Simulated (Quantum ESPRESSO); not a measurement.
**CrTe2: magnetism against volume**

Wanted: the trend of the moments of CrTe2 with volume.

Program: Quantum ESPRESSO 7.5. Level of theory: PBE with U = 3.5 eV on Cr d (ortho-atomic projectors); plane waves with GBRV 1.5 PBE potentials, no spin-orbit coupling. Results are calculated unless marked as measured.

## Step 1: Starting point

The structure is trigonal, space group P-3m1 (No. 164). Conventional cell: a = 3.863 Å, b = 3.863 Å, c = 6.200 Å, α = 90.00°, β = 90.00°, γ = 120.00°. Cr has 6 Te at 2.71 Å nearest. Nearest to Te lie 3 Cr at 2.71 Å. Farther neighbours and most contacts between anions are not listed.

The cell comes from Materials Project 2023-11-01, a database of computed structures, and need not be the stable phase.

## Step 2: Volume 0.92, ferro +

All lengths scale alike; the factor is that of the volume. Atoms keep their fractional places. Seeded atoms are those given a starting moment.

pw.in reads:

```
&CONTROL
  calculation = 'scf'
  prefix = 'pwscf'
  outdir = './tmp'
  pseudo_dir = './pseudo'
  disk_io = 'nowf'
  tprnfor = .true.
  tstress = .true.
/
&SYSTEM
  ibrav = 0
  nat = 3
  ntyp = 2
  ecutwfc = 40
  ecutrho = 280
  nbnd = 22
  occupations = 'smearing'
  smearing = 'fd'
  degauss = 0.00367493
  nspin = 2
  starting_magnetization(1) = 0.2143
  starting_magnetization(2) = 0
/
&ELECTRONS
  conv_thr = 6d-09
  electron_maxstep = 150
  mixing_beta = 0.3
/
ATOMIC_SPECIES
Cr     51.9961 cr_pbe_v1.5.uspp.F.UPF
Te    127.6000 te_pbe_v1.uspp.F.UPF
CELL_PARAMETERS angstrom
   3.7573631101    0.0000000000    0.0000000000
  -1.8786815551    3.2539719047    0.0000000000
   0.0000000000    0.0000000000    6.0296161817
ATOMIC_POSITIONS crystal
Cr      0.0000000000    0.0000000000    0.5000000000
Te      0.3333333300    0.6666666700    0.2521245300
Te      0.6666666700    0.3333333300    0.7478754700
K_POINTS automatic
6 6 6 0 0 0
HUBBARD {ortho-atomic}
U Cr-3d 3.5000
```

Started as:

```sh
$ OMP_NUM_THREADS=1 mpirun -n 2 pw.x -nk 2 -in pw.in > pw.out
```

The program printed:

```text
Program PWSCF v.7.5 starts

     Message from routine setup:
     using ibrav=0 with symmetry is DISCOURAGED, use correct ibrav instead

     K-points division:     npool     =       2
     Subspace diagonalization in iterative solution of the eigenvalue problem:

     bravais-lattice index     =            0
     lattice parameter (alat)  =       7.1004  a.u.
     unit-cell volume          =     497.4887 (a.u.)^3
     number of atoms/cell      =            3
     number of atomic types    =            2
     number of electrons       =        26.00
     number of Kohn-Sham states=           22
     kinetic-energy cutoff     =      40.0000  Ry
     charge density cutoff     =     280.0000  Ry
     scf convergence threshold =      6.0E-09
     mixing beta               =       0.3000
     number of iterations used =            8  plain     mixing
     Exchange-correlation= SLA  PW   PBE  PBE
                           (   1   4   3   4   0   0   0)
     Hubbard projectors: ortho-atomic
     Hubbard parameters of DFT+U (Dudarev formulation) in eV:
     U(Cr-3d) =  3.5000

     Internal variables: lda_plus_u =T, lda_plus_u_kind = 0

     Internal variables: orbital_resolved =F, hub_pot_fix =F, apply_U = F

     celldm(1)=   7.100387  celldm(2)=   0.000000  celldm(3)=   0.000000
     celldm(4)=   0.000000  celldm(5)=   0.000000  celldm(6)=   0.000000

     crystal axes: (cart. coord. in units of alat)
               a(1) = (   1.000000   0.000000   0.000000 )
               a(2) = (  -0.500000   0.866025   0.000000 )
               a(3) = (   0.000000   0.000000   1.604747 )

     reciprocal axes: (cart. coord. in units 2 pi/alat)
               b(1) = (  1.000000  0.577350 -0.000000 )
               b(2) = (  0.000000  1.154701  0.000000 )
               b(3) = (  0.000000 -0.000000  0.623151 )

     PseudoPot. # 1 for Cr read from file:
     cr_pbe_v1.5.uspp.F.UPF
     Pseudo is Ultrasoft + core correction, Zval = 14.0

     PseudoPot. # 2 for Te read from file:
     te_pbe_v1.uspp.F.UPF
     Pseudo is Ultrasoft + core correction, Zval =  6.0

     atomic species   valence    mass     pseudopotential
     Cr               14.00    51.99610     Cr( 1.00)
     Te                6.00   127.60000     Te( 1.00)

     Starting magnetic structure
     atomic species   magnetization
     Cr              0.214
     Te              0.000

     12 Sym. Ops., with inversion, found

   Cartesian axes

     site n.     atom                  positions (alat units)
         1        Cr     tau(   1) = (   0.0000000   0.0000000   0.8023734  )
         2        Te     tau(   2) = (  -0.0000000   0.5773503   0.4045960  )
         3        Te     tau(   3) = (   0.5000000   0.2886751   1.2001507  )

     number of k points=    34  Fermi-Dirac smearing, width (Ry)=  0.0037
                       cart. coord. in units 2pi/alat
        k(    1) = (   0.0000000   0.0000000   0.0000000), wk =   0.0046296
        k(    2) = (   0.0000000   0.0000000   0.1038585), wk =   0.0092593
        k(    3) = (   0.0000000   0.0000000   0.2077171), wk =   0.0092593
        k(    4) = (   0.0000000   0.0000000  -0.3115756), wk =   0.0046296
        k(    5) = (   0.0000000   0.1924501   0.0000000), wk =   0.0277778
        [... 29 further k-points ...]

     Dense  grid:    39403 G-vectors     FFT dimensions: (  40,  40,  64)

     Smooth grid:    16995 G-vectors     FFT dimensions: (  30,  30,  45)

     Generating pointlists ...
     new r_m :   0.2892 (alat units)  2.0535 (a.u.) for type    1
     new r_m :   0.2892 (alat units)  2.0535 (a.u.) for type    2

     Initial potential from superposition of free atoms

     starting charge      24.9996, renormalised to      26.0000

     negative rho (up, down):  9.808E-04 6.316E-04

     STARTING HUBBARD OCCUPATIONS:

     =================== HUBBARD OCCUPATIONS ===================
     ------------------------ ATOM    1 ------------------------
     Tr[ns(  1)] (up, down, total) =   3.40000  0.00000  3.40000
     Atomic magnetic moment for atom   1 =   3.40000
     [... lines left out ...]
     Number of occupied Hubbard levels =    3.4000

     Atomic wfc used for Hubbard projectors are orthogonalized

     Starting wfcs are   18 randomized atomic wfcs +    4 random wfcs

     Self-consistent Calculation

     iteration #  1     ecut=    40.00 Ry     beta= 0.30
     Davidson diagonalization with overlap
     ethr =  1.00E-02,  avg # of iterations =  5.6

     =================== HUBBARD OCCUPATIONS ===================
     ------------------------ ATOM    1 ------------------------
     Tr[ns(  1)] (up, down, total) =   3.69975  0.52581  4.22556
     Atomic magnetic moment for atom   1 =   3.17394
     [... lines left out ...]
     Number of occupied Hubbard levels =    4.2256

     negative rho (up, down):  6.701E-04 1.000E-03

     total energy              =    -228.27683466 Ry
     estimated scf accuracy    <       0.37013581 Ry

     total magnetization       =     2.57 Bohr mag/cell
     absolute magnetization    =     3.65 Bohr mag/cell

     iteration #  2     ecut=    40.00 Ry     beta= 0.30
     Davidson diagonalization with overlap
     ethr =  1.42E-03,  avg # of iterations =  1.9

     negative rho (up, down):  4.262E-04 1.141E-03

     total energy              =    -228.32075914 Ry
     estimated scf accuracy    <       0.21004088 Ry

     total magnetization       =     2.96 Bohr mag/cell
     absolute magnetization    =     3.95 Bohr mag/cell

     [... further iterations left out ...]

     iteration # 12     ecut=    40.00 Ry     beta= 0.30
     Davidson diagonalization with overlap
     ethr =  1.07E-10,  avg # of iterations =  2.3

     negative rho (up, down):  0.000E+00 4.172E-03

     total energy              =    -228.36505677 Ry
     estimated scf accuracy    <          8.1E-09 Ry

     total magnetization       =     2.90 Bohr mag/cell
     absolute magnetization    =     4.10 Bohr mag/cell

     iteration # 13     ecut=    40.00 Ry     beta= 0.30
     Davidson diagonalization with overlap
     ethr =  3.12E-11,  avg # of iterations =  2.0

     negative rho (up, down):  0.000E+00 4.172E-03

     Magnetic moment per site  (integrated on atomic sphere of radius R)
     atom   1 (R=0.289)  charge= 12.4708  magn=  3.2029
     atom   2 (R=0.289)  charge=  2.9985  magn= -0.1695
     atom   3 (R=0.289)  charge=  2.9985  magn= -0.1695

     End of self-consistent calculation

     =================== HUBBARD OCCUPATIONS ===================
     ------------------------ ATOM    1 ------------------------
     Tr[ns(  1)] (up, down, total) =   4.07194  0.56002  4.63197
     Atomic magnetic moment for atom   1 =   3.51192
     [... lines left out ...]
     Number of occupied Hubbard levels =    4.6320

     [... lines left out ...]
     the Fermi energy is     8.4269 ev

!    total energy              =    -228.36505681 Ry
     estimated scf accuracy    <          9.2E-10 Ry
     smearing contrib. (-TS)   =      -0.00063706 Ry
     internal energy E=F+TS    =    -228.36441975 Ry

     The total energy is F=E-TS. E is the sum of the following terms:
     one-electron contribution =    -145.71056155 Ry
     hartree contribution      =      82.68542905 Ry
     xc contribution           =     -51.69017532 Ry
     ewald contribution        =    -113.78581787 Ry
     Hubbard energy            =       0.13670594 Ry

     total magnetization       =     2.90 Bohr mag/cell
     absolute magnetization    =     4.10 Bohr mag/cell

     convergence has been achieved in  13 iterations

     negative rho (up, down):  0.000E+00 4.172E-03

     Forces acting on atoms (cartesian axes, Ry/au):

     atom    1 type  1   force =     0.00000000    0.00000000    0.00000000
     atom    2 type  2   force =     0.00000000   -0.00000000   -0.04318953
     atom    3 type  2   force =    -0.00000000   -0.00000000    0.04318953

     Total force =     0.061079     Total SCF correction =     0.000003

     Computing stress (Cartesian axis) and pressure

     negative rho (up, down):  0.000E+00 4.172E-03
          total   stress  (Ry/bohr**3)                   (kbar)     P=      100.32
   0.00072458   0.00000000   0.00000000          106.59        0.00        0.00
   0.00000000   0.00072458   0.00000000            0.00      106.59        0.00
   0.00000000   0.00000000   0.00059678            0.00        0.00       87.79

=------------------------------------------------------------------------------=
   JOB DONE.
=------------------------------------------------------------------------------=
```

It took 24 s on 2 MPI ranks of Intel Xeon 6975P-C (Granite Rapids), shared host; peak memory 0.4 GiB; 47 s of CPU time.

Spin moment in the atom's sphere by atom:

| atom | spin moment in the atom's sphere (μB) |
| --- | --- |
| Cr1 | 3.20 |
| Te2 | -0.17 |
| Te3 | -0.17 |

This step gave:

| Property | Result |
| --- | --- |
| smearing term TS | 0.008668 eV |
| pressure | 10.03 GPa |
| magnetization | 2.9 μB |
| absolute magnetization | 4.104 μB |
| final state | ferromagnetic |

## Step 3: Volume 0.92, antiferro q=(0,1/2,1/2) +-

The wavevector q is in fractions of the reciprocal vectors of the crystal's primitive cell, as the cells of these inputs are built from it; moments change sign between cells as cos(2π q·R).

pw.in reads:

```
&CONTROL
  calculation = 'scf'
  prefix = 'pwscf'
  outdir = './tmp'
  pseudo_dir = './pseudo'
  disk_io = 'nowf'
  tprnfor = .true.
  tstress = .true.
/
&SYSTEM
  ibrav = 0
  nat = 6
  ntyp = 3
  ecutwfc = 40
  ecutrho = 280
  nbnd = 36
  occupations = 'smearing'
  smearing = 'fd'
  degauss = 0.00367493
  nspin = 2
  starting_magnetization(1) = 0.2143
  starting_magnetization(2) = -0.2143
  starting_magnetization(3) = 0
/
&ELECTRONS
  conv_thr = 1.2d-08
  electron_maxstep = 150
  mixing_beta = 0.3
/
ATOMIC_SPECIES
Cr1    51.9961 cr_pbe_v1.5.uspp.F.UPF
Cr2    51.9961 cr_pbe_v1.5.uspp.F.UPF
Te    127.6000 te_pbe_v1.uspp.F.UPF
CELL_PARAMETERS angstrom
   3.7573631101    0.0000000000    0.0000000000
  -3.7573631102    6.5079438093    0.0000000000
  -1.8786815551    3.2539719047    6.0296161817
ATOMIC_POSITIONS crystal
Cr1     0.0000000000    0.7500000000    0.5000000000
Cr2     0.0000000000    0.2500000000    0.5000000000
Te      0.3333333300    0.2072710700    0.2521245300
Te      0.3333333300    0.7072710700    0.2521245300
Te      0.6666666700    0.7927289300    0.7478754700
Te      0.6666666700    0.2927289300    0.7478754700
K_POINTS automatic
6 3 6 0 0 0
HUBBARD {ortho-atomic}
U Cr1-3d 3.5000
U Cr2-3d 3.5000
```

The program printed:

```text
     [... lines left out ...]
Program PWSCF v.7.5 starts
     [... lines left out ...]
     number of atoms/cell      =            6
     [... lines left out ...]
     number of electrons       =        52.00
     number of Kohn-Sham states=           36
     kinetic-energy cutoff     =      40.0000  Ry
     charge density cutoff     =     280.0000  Ry
     scf convergence threshold =      1.2E-08
     [... lines left out ...]
      4 Sym. Ops., with inversion, found ( 2 have fractional translation)
     [... lines left out ...]
     number of k points=    34  Fermi-Dirac smearing, width (Ry)=  0.0037
     [... lines left out ...]
     iteration # 13     ecut=    40.00 Ry     beta= 0.30
     [... lines left out ...]
     Magnetic moment per site  (integrated on atomic sphere of radius R)
     atom   1 (R=0.289)  charge= 12.4686  magn=  3.1301
     atom   2 (R=0.289)  charge= 12.4686  magn= -3.1301
     atom   3 (R=0.289)  charge=  2.9991  magn=  0.0370
     atom   4 (R=0.289)  charge=  2.9991  magn= -0.0370
     atom   5 (R=0.289)  charge=  2.9991  magn= -0.0370
     atom   6 (R=0.289)  charge=  2.9991  magn=  0.0370
     [... lines left out ...]
     Tr[ns(  1)] (up, down, total) =   4.03906  0.59160  4.63066
     [... lines left out ...]
     Tr[ns(  2)] (up, down, total) =   0.59160  4.03907  4.63066
     [... lines left out ...]
     the Fermi energy is     8.4751 ev
!    total energy              =    -456.71792319 Ry
     estimated scf accuracy    <          4.5E-09 Ry
     smearing contrib. (-TS)   =      -0.00078852 Ry
     [... lines left out ...]
     total magnetization       =    -0.00 Bohr mag/cell
     absolute magnetization    =     7.57 Bohr mag/cell
     convergence has been achieved in  13 iterations
     [... lines left out ...]
     Total force =     0.099090     Total SCF correction =     0.000019
     [... lines left out ...]
          total   stress  (Ry/bohr**3)                   (kbar)     P=       99.54
     [... lines left out ...]
```

It took 1.8 min on 2 MPI ranks; peak memory 0.67 GiB.

Spin moment in the atom's sphere by atom:

| atom | spin moment in the atom's sphere (μB) |
| --- | --- |
| Cr1 | 3.13 |
| Cr2 | -3.13 |
| Te3 | 0.04 |
| Te4 | -0.04 |
| Te5 | -0.04 |
| Te6 | 0.04 |

Numbers from this step:

| Item | Value |
| --- | --- |
| smearing term TS | 0.01073 eV |
| pressure | 9.954 GPa |
| magnetization | 0 μB |
| absolute magnetization | 7.568 μB |
| final state | antiferromagnetic |

(Continued in part 2 of 2.)

[Logs and program files are shortened in this print: banners, set-up blocks, solver, clock and traceback lines can be left out without a mark of their own.]

[Logs are printed without paths, hosts, clocks, repeated set-up lines and the standing remarks that a program may print on its own settings, such as how far it seeks lower states.]

[Hosts, paths, dates, database ids (printed as entryN), source tags and the programs' standing remarks are cut or masked in the printed files.]

[Where a cell is said to come from a database of computed structures, the database is the Materials Project.]
